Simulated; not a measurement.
# Calculated records

**Phonon-limited resistivity of Cu (Fm-3m)**

It takes space group Fm-3m (No. 225, cubic). The conventional cell has a = 3.630 Å, b = 3.630 Å, c = 3.630 Å, α = 90.00°, β = 90.00°, γ = 90.00°. Cu has 12 Cu at 2.57 Å nearest.

```yaml
method: DFT PBE, scalar-relativistic, plane waves, PAW
program: unnamed code
settings_of_one_run: cutoff 420 eV, 18×18×18 k-mesh, Methfessel-Paxton occupations, smearing width 0.2 eV, 24×24×24 scattering mesh, 6×6×6 q-mesh
cost: 7 runs, 14 min in all on 4 threads of Arm Neoverse V2, shared host (the runs of this entry)
notes: In the run quoted no mode is imaginary at the wavevectors of the 6×6×6 mesh; wavevectors off that mesh are interpolated. Only scattering by harmonic phonons counts; impurities, grain boundaries and thermal expansion are left out.
run: PBE, q 6×6×6, k 18×18×18, scattering 24×24×24
coupling_constant_lambda: 0.127
log_mean_phonon_energy_omega_log: 17.9 meV
states_at_the_fermi_level: 0.153 states/eV/spin/cell
resistivity_at_300_k: 1.82 μΩ cm
drude_plasma_energy: 8.88 eV
resistivity_times_mean_free_path: 6.78 × 10⁻¹⁶ Ω m²
hall_coefficient_at_300_k: -4.3 × 10⁻¹¹ m³/C
change_between_its_two_finest_scattering_meshes: λ 2 %
time_of_that_run: 11 min
```

On the last rung that gave a resistivity at the base settings (q 6×6×6, k 18×18×18, scattering 24×24×24), Cu (Fm-3m) has λ = 0.13 and a phonon-limited resistivity of 1.82 μΩ cm at 300 K. The Sommerfeld coefficient follows from γ = (π²/3) k_B² N(E_F)(1 + λ) with both spins counted, 0.815 with the factor and 0.724 without (mJ/(mol K²), run with q 6×6×6, k 18×18×18, scattering 24×24×24).

[Logs are printed without paths, hosts, clocks, repeated set-up lines and the standing remarks that a program may print on its own settings, such as how far it seeks lower states.]

[Hosts, paths, dates, database ids (printed as entryN), source tags and the programs' standing remarks are cut or masked in the printed files.]
